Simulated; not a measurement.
# Band gap of InSe (layers cut from the bulk crystal) from density functionals to GW, part 2 of 2

Which level of theory is worth its cost for the gap of InSe (layers cut from the bulk crystal)?

Density functionals, hybrids and G0W0, plane waves, PAW. Known limits of the many-body steps: not at the basis limit; coarse mesh for a sheet; no spin-orbit coupling.

So far. Step 5 (HSE06 on the 6×6×1 mesh): The gap stands +0.78 eV against PBE. Step 6 (PBE0 on the 6×6×1 mesh): The gap stands +1.43 eV against PBE.

In doubt: masses and optical values from hybrid runs of this build are listed as unsure (step 8), which bears on the screening that GW takes from such a start.

### Step 7. G0W0@PBE, 6×6×1 mesh, 776 empty bands, screening to 80 eV

Now the one-shot GW correction: screening in the RPA, then the self-energy of the levels asked for.

This step: G0W0 on PBE, plane waves, PAW.

input.yaml reads:

```yaml
crystal:
  lattice:
    - [4.0283038166, 0.0, 0.0]
    - [-2.0141519083, 3.4886134394, 0.0]
    - [0.0, 0.0, 34.0]
  atoms:
    - { symbol: Se, position: [0.3333333333, 0.6666666667, 0.4208363843] }
    - { symbol: In, position: [0.6666666667, 0.3333333333, 0.4589065086] }
    - { symbol: In, position: [0.6666666667, 0.3333333333, 0.5410934914] }
    - { symbol: Se, position: [0.3333333333, 0.6666666667, 0.5791636157] }
  periodic: [true, true, false]
kpoints:
  mp_grid: { grid: [6, 6, 1] }
hamiltonian:
  xc: pbe
  pseudopotentials: { kind: paw, paw: { folder: "./paw" } }
scf:
  occupations: { method: fixed }
  convergence: { dr2_threshold: 1.0e-10 }
gw:
  n_empty_bands: 776
  ecut_chi: 80.0
  qp_bands: [v2, c2]
  qp_kpoints: band_edges
  screening: { model: contour_deformation }
```

Launch:

```
$ dft run input.yaml --threads 3 --pin off --max-ram 92160MiB --backend cuda --events-out ev --progress --plain --runs-dir out --devices 1 --max-vram 13GiB
```

Numbers of over 12 decimals in the logs are rounded to 6 here.

Log:

```text
GPUs: using 1 of 1 available (devices: 1).
[...]
GPU FFT provider: cuFFT
GPU libraries: cuBLAS 13.8.2, cuFFT 12.4.0, cuSOLVER 12.3.4
Crystal: 4 atoms, lattice volume = 477.809 Å³
Basis set: ecut = 420 eV, 9353 PW (Γ)
Bands: 35, of which v1, the nominal top of the filled ones, is band 29 counted from 1 (28 counted from 0)
Symmetry: 12 space group operations
[...]
k-points: 7 of 36 (time reversal used)
[...]
1    31     -2.4829    -7.4189    -3.6081   -11.5023  0.7685    -2.0013    -2.0076  root
[...]
6    28     -7.2468   -16.8304     2.1565   -13.9286  0.7078    -8.0163    -7.9921  root
     6    29     -7.0580   -14.8617     1.2744   -12.7882  0.7465    -7.8762    -7.8571  root
     6    30     -3.4144    -6.9349    -3.0815   -10.3081  0.7731    -3.1209    -3.1227  root
     6    31     -2.8805   -10.4005    -3.5382   -14.5839  0.7587    -2.2248    -2.2354  root
[key lines of the parts left out:]
SCF converged after 11 iterations
Free energy (F): -22136.077138 eV
Fermi energy:    -5.989989 eV
```

The job ended after 53 s (1 × NVIDIA H100 80GB HBM3 (shared by 6 runs) with 3 threads of AMD EPYC 7R13 (Zen 3), shared host; peak memory 2.9 GiB).

Numbers from this step:

```
bands summed                                 : 805
plane waves in the screening matrix          : 727
G0W0 gap on the mesh                         : 2.831 eV
k of the valence top                         : 0, 0.1667, 0
k of the conduction bottom                   : 0, 0, 0
starting gap on the mesh                     : 1.625 eV
least direct G0W0 gap on the computed points : 2.899 eV
```

The gap on the mesh goes from 1.62 eV to 2.83 eV, a correction of +1.21 eV. Between the two edge states, bare exchange in place of the xc potential would open the gap by 5.31 eV, and correlation takes back 4.10 eV.

### Step 8. G0W0@HSE06, 6×6×1 mesh, 360 empty bands, screening to 48 eV

The same correction from a different start measures what one shot leaves open. Bands and cutoff are not those of the step before, so part of the change comes from them.

This step: G0W0 on HSE06, plane waves, PAW.

input.yaml, as its differences from that of step 7:

```diff
@@ -14,3 +14,3 @@
 hamiltonian:
-  xc: pbe
+  xc: hse06
   pseudopotentials: { kind: paw, paw: { folder: "./paw" } }
@@ -18,6 +18,5 @@
   occupations: { method: fixed }
-  convergence: { dr2_threshold: 1.0e-10 }
 gw:
-  n_empty_bands: 776
-  ecut_chi: 80.0
+  n_empty_bands: 360
+  ecut_chi: 48.0
   qp_bands: [v2, c2]
```

Log:

```text
GPUs: using 1 of 1 available (devices: 1).
[...]
GPU FFT provider: cuFFT
GPU libraries: cuBLAS 13.8.2, cuFFT 12.4.0, cuSOLVER 12.3.4
Crystal: 4 atoms, lattice volume = 477.809 Å³
Basis set: ecut = 420 eV, 9353 PW (Γ)
Bands: 35, of which v1, the nominal top of the filled ones, is band 29 counted from 1 (28 counted from 0)
Symmetry: 12 space group operations
[...]
k-points: 7 of 36 (time reversal used)
[...]
1    30     -3.1788   -10.1501    -2.8334   -13.7234  0.7990    -2.4305    -2.4389  root
     1    31     -2.2315    -7.0431    -3.2407   -10.8269  0.8034    -1.6836    -1.6884  root
[...]
6    28     -7.9831   -16.8353     2.0784   -14.5680  0.7532    -8.1728    -8.1719  root
     6    29     -7.6704   -14.8418     1.3046   -13.2124  0.7843    -7.9970    -7.9952  root
     6    30     -3.3624    -6.5906    -2.8326    -9.8338  0.8062    -2.9494    -2.9519  root
     6    31     -2.5403    -9.9832    -3.1129   -13.8775  0.7960    -1.7485    -1.7589  root
[key lines of the parts left out:]
Free energy (F): -22147.097382 eV
Fermi energy:    -6.540153 eV
```

The job ended after 96 s (1 × NVIDIA H100 80GB HBM3 (shared by 6 runs) with 3 threads; peak memory 2.5 GiB; 86 s of CPU time).

Numbers from this step:

```yaml
bands_summed: 389
plane_waves_in_the_screening_matrix: 351
g0w0_gap_on_the_mesh: 3.308 eV
k_of_the_valence_top: 0, 0.1667, 0
k_of_the_conduction_bottom: 0, 0, 0
starting_gap_on_the_mesh: 2.405 eV
least_direct_g0w0_gap_on_the_computed_points: 3.381 eV
```

Against the run with 6×6×1 mesh, 776 empty bands, screening to 80 eV on PBE, the gap moves by +0.48 eV, while the start moved by +0.78 eV.

### Step 9. The ladder

Times are wall times on 1 × NVIDIA H100 80GB HBM3 (shared by 6 runs) with 3 threads of AMD EPYC 7R13 (Zen 3), shared host, good to a factor of about two. G0W0 rows are gaps on the mesh, lowered by the amount that the mesh misses the start's edges, a rough step that assumes the same correction there, and left as they are where G0W0 moved an edge. Each GW time includes its own self-consistent start, and the row with a band path holds that path's cost.

| level | mesh | empty bands, cutoff | gap (eV) | least direct gap (eV) | time |
| --- | --- | --- | --- | --- | --- |
| PBE | 6×6×1 | - | 1.62 | 1.69 | 25 s |
| PBE+SOC | 6×6×1 | - | 1.60 | 1.63 | 23 s |
| r2SCAN | 6×6×1 | - | 2.05 | 2.10 | 18 s |
| HSE06 | 6×6×1 | - | 2.40 | 2.46 | 59 s |
| PBE0 | 6×6×1 | - | 3.05 | 3.12 | 44 s |
| G0W0@PBE | 6×6×1 | 776, 80 eV | 2.83 | - | 53 s |
| G0W0@HSE06 | 6×6×1 | 360, 48 eV | 3.31 | - | 96 s |

### Step 10. Results

```
PBE              : 1.62 eV
PBE+SOC          : 1.60 eV
r2SCAN           : 2.05 eV
HSE06            : 2.40 eV
PBE0             : 3.05 eV
G0W0@PBE         : 2.83 eV (805 bands)
G0W0@HSE06       : 3.31 eV (389 bands)
how G0W0 is read : gap on the mesh, lowered by the amount that the mesh misses the start's edges, a rough step that assumes the same correction there
known limits     : not at the basis limit; coarse mesh for a sheet; no spin-orbit coupling
```

**Reading.** The lowest rung within 0.25 eV of G0W0@PBE is PBE0 (3.05 eV), though that yardstick moves with the start of G0W0. Of the functionals, PBE0 lies nearest G0W0@PBE (+0.23 eV). The G0W0 values span 0.48 eV over their starting points, which themselves span 0.78 eV; the highest and lowest are at different counts of bands, so the spread is not like for like. PBE0 lies 0.65 eV above HSE06, from the long-range exchange that HSE06 screens away. Spin-orbit coupling changes the PBE gap by −0.02 eV; only rows marked SOC hold it. The G0W0 rows differ in bands and cutoff, so their differences hold a basis part of either sign. Bands and cutoff are finite, so the gap is not at the basis limit. The miss can reach some tenths of an eV and take either sign; the mesh is an error of its own. The mesh in the plane is coarse for a sheet; gap and any exciton binding can still move on denser ones.

[Paths, hosts, dates, memory and timing lines, banners, echoed tables and standing remarks are left out of the program output.]

[Logs are printed without paths, hosts, clocks, repeated set-up lines and the standing remarks that a program may print on its own settings, such as how far it seeks lower states.]

[Runs of the session that timed out or met a known fault of the program may be left out.]

[Cells called generated may have been cut or substituted from an entry of the Crystallography Open Database or the Materials Project.]

[Hosts, paths, dates, database ids (printed as entryN), source tags and the programs' standing remarks are cut or masked in the printed files.]
